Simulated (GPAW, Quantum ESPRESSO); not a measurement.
The P K edge of atom 1 in P (Cmce), with 2 P at 2.22 Å and 1 P at 2.24 Å (distorted pyramidal, site symmetry m), was computed in 2 ways: excited-electron core hole (neutral cell) and no core hole. Program and functional: Quantum ESPRESSO XSpectra, LDA, Lorentzian half width 0.3 eV up to 4 eV, rising linearly to 2.5 eV at 25 eV; cells of 4 and 8 atoms (the run without a hole in the smaller).

Each run is counted from its own lowest empty level or Fermi level and scaled to a mean of 1 over its first 20 eV.

```
E (eV)  run 1  run 2
  -2.0   0.05   0.08
  -1.5   0.06   0.12
  -1.0   0.08   0.18
  -0.5   0.13   0.37
   0.0   0.27   1.20
   0.5   0.60   1.94
   1.0   0.95   2.28
   1.5   1.28   2.28
   2.0   1.81   2.02
   2.5   1.87   1.41
   3.0   1.76   1.22
   3.5   1.55   1.02
   4.0   1.37   1.00
   4.5   1.33   0.81
   5.0   1.09   0.74
   5.5   0.92   0.78
   6.0   0.93   0.83
   6.5   1.02   0.78
   7.0   0.96   0.77
   7.5   0.95   0.75
   8.0   0.88   0.73
   8.5   0.80   0.76
   9.0   0.78   0.80
   9.5   0.78   0.84
  10.0   0.81   0.88
  10.5   0.84   0.90
  11.0   0.88   0.90
  11.5   0.89   0.89
  12.0   0.90   0.88
  12.5   0.91   0.87
  13.0   0.90   0.86
  13.5   0.89   0.86
  14.0   0.88   0.86
  14.5   0.89   0.86
  15.0   0.90   0.86
  15.5   0.90   0.87
  16.0   0.91   0.87
  16.5   0.92   0.86
  17.0   0.92   0.85
  17.5   0.91   0.83
  18.0   0.91   0.83
  18.5   0.90   0.82
  19.0   0.90   0.81
  19.5   0.89   0.79
  20.0   0.88   0.78
  20.5   0.86   0.77
  21.0   0.85   0.76
  21.5   0.83   0.75
  22.0   0.82   0.74
  22.5   0.81   0.73
  23.0   0.80   0.71
  23.5   0.78   0.70
  24.0   0.77   0.69
  24.5   0.75   0.68
  25.0   0.74   0.67
  25.5   0.73   0.66
  26.0   0.72   0.65
  26.5   0.71   0.64
  27.0   0.70   0.63
  27.5   0.69   0.62
  28.0   0.67   0.62
  28.5   0.66   0.61
  29.0   0.65   0.61
  29.5   0.65   0.62
  30.0   0.64   0.62
  30.5   0.64   0.62
  31.0   0.63   0.63
  31.5   0.63   0.64
  32.0   0.63   0.64
```

Question: Which run is which?

Run 1: no core hole (area from −2 to 6 eV 7.8, main maxima 2.5 eV (1.87), 6.6 eV (1.02) and 16.7 eV (0.92)). Run 2: excited-electron core hole (neutral cell) (area from −2 to 6 eV 8.9, main maxima 1.3 eV (2.31), 5.9 eV (0.83) and 10.7 eV (0.90)). With each curve scaled to its own mean, the area from −2 to 6 eV with the hole is 8.9 against 7.8, and the centre of weight from −1 to 20 eV moves by -0.8 eV (first and strongest maxima below 20 eV: 2.5 eV (1.87), 6.6 eV (1.02) and 16.7 eV (0.92) without the hole, 1.3 eV (2.31), 5.9 eV (0.83) and 10.7 eV (0.90) with it); the shape changes all the same, by 38 % r.m.s.

Measured cost of this study's runs, whether or not they are used above (LDA, P, cutoff 40 Ry), on shared hosts:

| program | run | atoms | k-mesh | core hole | hardware | wall time |
| --- | --- | --- | --- | --- | --- | --- |
| Quantum ESPRESSO's pw.x | SCF | 4 | 8×8×6 | – | 4 MPI ranks of Arm Neoverse V1 | 21 s |
| Quantum ESPRESSO's xspectra.x | a stored spectrum broadened anew | 4 | 9×9×7 | – | 1 thread of Arm Neoverse V1 | 20 s |
| Quantum ESPRESSO's pw.x | SCF | 8 | 5×5×5 | XCH | 4 MPI ranks of Arm Neoverse V1 | 41 s |
| Quantum ESPRESSO's xspectra.x | a stored spectrum broadened anew | 8 | 6×6×6 | XCH | 1 thread of Arm Neoverse V1 | 9 s |

Each time is that of one step. Some steps read the files of earlier runs, which need not all be listed here.

[Banner, clock and machine lines of the logs are left out without a mark of their own.]

[Logs are printed without paths, hosts, clocks, repeated set-up lines and the standing remarks that a program may print on its own settings, such as how far it seeks lower states.]

[Hosts, paths, dates, database ids (printed as entryN), source tags and the programs' standing remarks are cut or masked in the printed files.]

[Lists of maxima count a maximum above −3 eV only where it reaches 4 % of the highest in the window and stands out from its surroundings by 2 % of it (1.5 % where it reaches 55 %); shoulders and weaker maxima are passed over, and of the rest the first, up to two pre-edge ones and the few strongest are named.]

[This study's Quantum ESPRESSO runs used version 7.5.]
